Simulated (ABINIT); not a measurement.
# Basis-set limit of the RPA correlation energy of cubic AlGa₃N₄ from three response cutoffs

## What is wanted

An RPA total energy can help rank crystal structures or give a formation energy, but its correlation part converges slowly with the plane-wave cutoff of the response function. For AlGa₃N₄ we want the limit implied by three affordable cutoffs, a test at a fourth, and whatever the slope reveals about the electron density.

The cell is an ordered cubic one, space group P-43m, with 8 atoms. It is a computed structure and need not be the stable polymorph; aluminium gallium nitride normally has the wurtzite structure. Starting structures of one or more of the runs came from the Materials Project.

## Why the missing energy should fall as E_c^(−3/2)

In Hartree atomic units the RPA correlation energy is

E = (1/2π) ∫₀^∞ dω Tr[ln(1 − χ₀v) + χ₀v],

where χ₀(iω) is the response of independent electrons and v = 4π/q². At large momentum transfer q, χ₀v is small. The first approximation keeps only the leading term of the expansion, −(χ₀v)²/2, which is the second-order ring.

The second approximation neglects the initial momentum of the electron beside q. The electron then recoils freely with energy ε = q²/2, and a uniform gas of density n has

χ₀ = −2nε/(ω² + ε²).

The frequency integral is

∫₀^∞ dω 4n²ε²/(ω² + ε²)² = 4n²ε² × π/(4ε³) = πn²/ε.

With the prefactor −1/(4π) and ε = q²/2, the energy beyond a cutoff q_c in a volume V is

ΔE = −(V/2) n² ∫ d³q/(2π)³ (4π/q²)²/q².

The denominator q² is the cost of two electrons recoiling with q and −q. The angular integral leaves

ΔE = −(V/2) n² × 8 ∫ dq/q⁴ = −(4/3) n²V/q_c³,

with q running from q_c to infinity. Since q_c² = 2E_c, the energy computed with the cutoff is

E(E_c) = E_∞ + A E_c^(−3/2), A = (4/3) n²V/2^(3/2).

In a crystal, χ₀ also couples q to q − K, with n replaced by the Fourier coefficient n(K). The trace then contains Σ|n(K)|², which is the cell average of n(r)². This third approximation requires the important K to be small beside q_c.

## The fit

| quantity | symbol | value | unit | origin |
| --- | --- | --- | --- | --- |
| response cutoff of the withheld run | E_c^* | 144.2 | eV | setting of the series |
| volume of the cell | V | 89.42 | Å³ | from the cell |
| next to highest fitted cutoff | E(c,1) | 70.7 | eV | setting of the series |
| highest fitted cutoff | E(c,2) | 108.8 | eV | setting of the series |
| energy there (from the table) | E_1 | −35.390 | eV | computed [1] |
| energy there (from the table) | E_2 | −50.052 | eV | computed [1] |
| valence electrons in the cell | N_e | 62 | – | computed [1] |

[1] Computed: ABINIT 10.8.3, RPA screening on PBEsol, plane waves, norm-conserving pseudopotentials.

Constants: E_h = 27.211 eV; a_B = 0.52918 Å.

With X = 10⁴ (E_c/eV)^(−3/2), the law is a straight line whose intercept is E_∞. In the next table, u and w are X and E less their means.

Fitted runs; u = X less its mean, w = E less its mean; the sums of the last two columns are S_xx and S_xy (computed: ABINIT 10.8.3, RPA screening on PBEsol, plane waves, norm-conserving pseudopotentials):

| E_c (eV) | X | E (eV) | u | w | u² | u·w |
| --- | --- | --- | --- | --- | --- | --- |
| 43.5 | 34.8551 | −20.815 | 14.69230 | 14.6040 | 215.86 | 214.57 |
| 70.7 | 16.8217 | −35.390 | −3.34110 | 0.0290 | 11.16 | −0.10 |
| 108.8 | 8.8116 | −50.052 | −11.35120 | −14.6330 | 128.85 | 166.10 |
| sum | 60.4884 | −106.257 |  |  | 355.87 | 380.57 |
| mean | 20.16280 | −35.4190 |  |  |  |  |

The least-squares slope is

b = S_xy/S_xx = 380.57/355.87 = 1.069 eV,

and the intercept is

E_∞ = −35.4190 − 1.069 × 20.16280 = −56.9730 eV.

Residuals of the line, E less (intercept + slope × X) (arithmetic):

| X | E | line | residual |
| --- | --- | --- | --- |
| 34.8551 | −20.815 | −19.7129 | −1.1021 |
| 16.8217 | −35.390 | −38.9906 | 3.6006 |
| 8.8116 | −50.052 | −47.5534 | −2.4986 |

Squaring the three residuals, adding them, dividing by n − 2 = 1 and taking the root gives a scatter s = 4.5 eV. Three rows always leave alternating residuals, but their size matters here. Between the first two rows E falls by about 15 eV over about 18 in X, a local slope of about 0.8 eV. Between the next two it falls by 14.66 eV over about 8.0, a slope of about 1.8 eV. The points bend downward towards the limit, so the line should predict too high an energy.

## Prediction at the withheld cutoff

At E_c^* = 144.2 eV,

X^* = 10⁴ × 144.2^(−1.5) = 5.775.

The line predicts

E^* = −56.9730 + 1.069 × 5.775 = −50.800 eV,

with

E^* − E_∞ = 1.069 × 5.775 = 6.17 eV

still missing. The formal standard error of the prediction is

σ_pred = 4.5 × √[1 + 1/3 + (5.775 − 20.16280)²/355.87] = 4.5 × √(1 + 1/3 + 0.5817) = 6.2 eV.

The scatter of computed rows is mainly misfit, so this error is a guide without a confidence level.

A rival law, E_∞ + B/E_c, passed through the two highest fitted rows, has

B = (−35.390 + 50.052)/(1/70.7 − 1/108.8) = 14.66/0.004953 = 2960 eV².

Its prediction and its limit are

E^*₁/E = −50.052 − 2960 × (1/108.8 − 1/144.2) = −56.731 eV,

E_∞,₁/E = −50.052 − 2960/108.8 = −77.26 eV.

## The slope as a measure of density

For a uniform gas with the mean valence density, the volume is V/a_B³ = 89.42/0.52918³ = 603.4. Converting A from Hartree units to the scale of X gives

b_unif = (4/3) × (62²/603.4)/2^(3/2) × 27.211^2.5 × 10⁻⁴ = 8.494/2^(3/2) × 27.211^2.5 × 10⁻⁴ = 1.16 eV.

| quantity | by hand | reference | unit | hand value less reference |
| --- | --- | --- | --- | --- |
| correlation energy at the withheld cutoff, E^(−3/2) line | −50.800 | −60.402 (a) | eV | +9.60 |
| the same, 1/E_c rival | −56.731 | −60.402 (a) | eV | +3.7 |
| slope of a uniform gas, against the fitted slope | 1.16 | 1.07 (b) | eV | +0.090 (+8.4 %) |

(a) Full calculation of the withheld cutoff, by ABINIT 10.8.3, RPA screening on PBEsol, plane waves, norm-conserving pseudopotentials.

(b) The fit above.

## What the test shows

The reference is a full RPA calculation at the withheld cutoff, made with the same method as the fitted rows. It tests the extrapolation, not the accuracy of the RPA. The line lies 9.60 eV too high, about one and a half times σ_pred.

The intercept fails as a limit. The computed energy at 144.2 eV is already about 3.4 eV below it, and for fixed orbitals, adding plane waves or empty bands can only lower the RPA correlation energy. The true limit therefore lies below −60.402 eV.

The rival comes closer, but mostly because it omits the lowest row. An E_c^(−3/2) line through the same two rows, with its slope of about 1.8 eV, would give roughly −56 eV, close to the rival's prediction. The test therefore says little about the exponent, and the rival's limit is not established either.

The near agreement of the fitted and uniform slopes is accidental. The average of n² cannot be smaller than the square of the average, so an asymptotic slope cannot lie below the uniform value. Smooth pseudo-orbitals cannot remove this bound, because their density obeys it too. From the last fitted row to the withheld one the local slope is about 3.4 eV: it is still rising, and the fitted slope merely averages over the rise.

Two causes have the right sign:

- **Higher-order rings.** At ω = 0 the size of χ₀v is 16πn/q⁴. For the mean density, about 0.10 a_B⁻³, this is roughly 0.5 at the lowest cutoff and 0.08 at the highest fitted one. The omitted terms weaken the correlation and flatten the first part of the curve, but they are too small at mean density to explain the later rise.
- **The gallium 3d shell.** The count of 62 valence electrons includes 30 from this compact shell. At the highest fitted cutoff q_c is only about 2.8 a_B⁻¹, comparable with the momenta in such a shell. Its contribution is therefore still growing towards its asymptotic strength. This is argued from the size of the shell, and is the likelier main cause.

The number of bands was raised together with the cutoff, which also affects the slope by an amount these rows cannot separate. The slope thus shows that the asymptotic range has not been reached; it does not yet measure the density.

## Answer and next calculations

The E_c^(−3/2) fit gives −56.9730 eV, but this value should not be used as the complete-basis limit. The supported statement is an upper bound of −60.402 eV per cell for these orbitals and this k mesh.

A better value needs cutoffs above 144.2 eV, with the bands converged separately at each, until the local slope is constant. The cell average of n² from the pseudo-density would supply an independent target for that slope. A series with gallium 3d in the core would test the proposed cause: its slope should settle at a lower cutoff.

## Use and tolerable error

A growth study would use the energy in a difference, such as cubic against wurtzite order, or AlGa₃N₄ against AlN and GaN. To resolve a difference of 10 meV per atom, for example, which is roughly 0.1 eV for this cell, the error of the difference should be no more than a few hundredths of an eV per cell. The extrapolated total lies at least about 3.4 eV above the true limit, an error of the order of a hundred times that tolerance.

Differences converge much faster when both sides contain the same number of gallium atoms and use matching cutoffs and band ranges, since most of the missing 3d energy cancels. The difference itself should be followed with cutoff and accepted only when its change is within that tolerance.

Wall times in the study that this comes from, which may hold more runs than are used here (ABINIT, PBEsol, AlGa3N4, 8 atoms, k-mesh 2×2×2, cutoff 36 Ha), all on 4 MPI ranks of Arm Neoverse V1, shared host:

| run | bands | screening cutoff | wall time |
| --- | --- | --- | --- |
| states at fixed density | 325 | – | 2.4 min |
| screening | 74 | 1.6 Ha | 12 s |
| screening | 125 | 2.6 Ha | 26 s |
| screening | 204 | 4 Ha | 57 s |
| screening | 297 | 5.3 Ha | 2 min |

Each time is that of one step. Some steps read the files of earlier runs, which need not all be listed here.
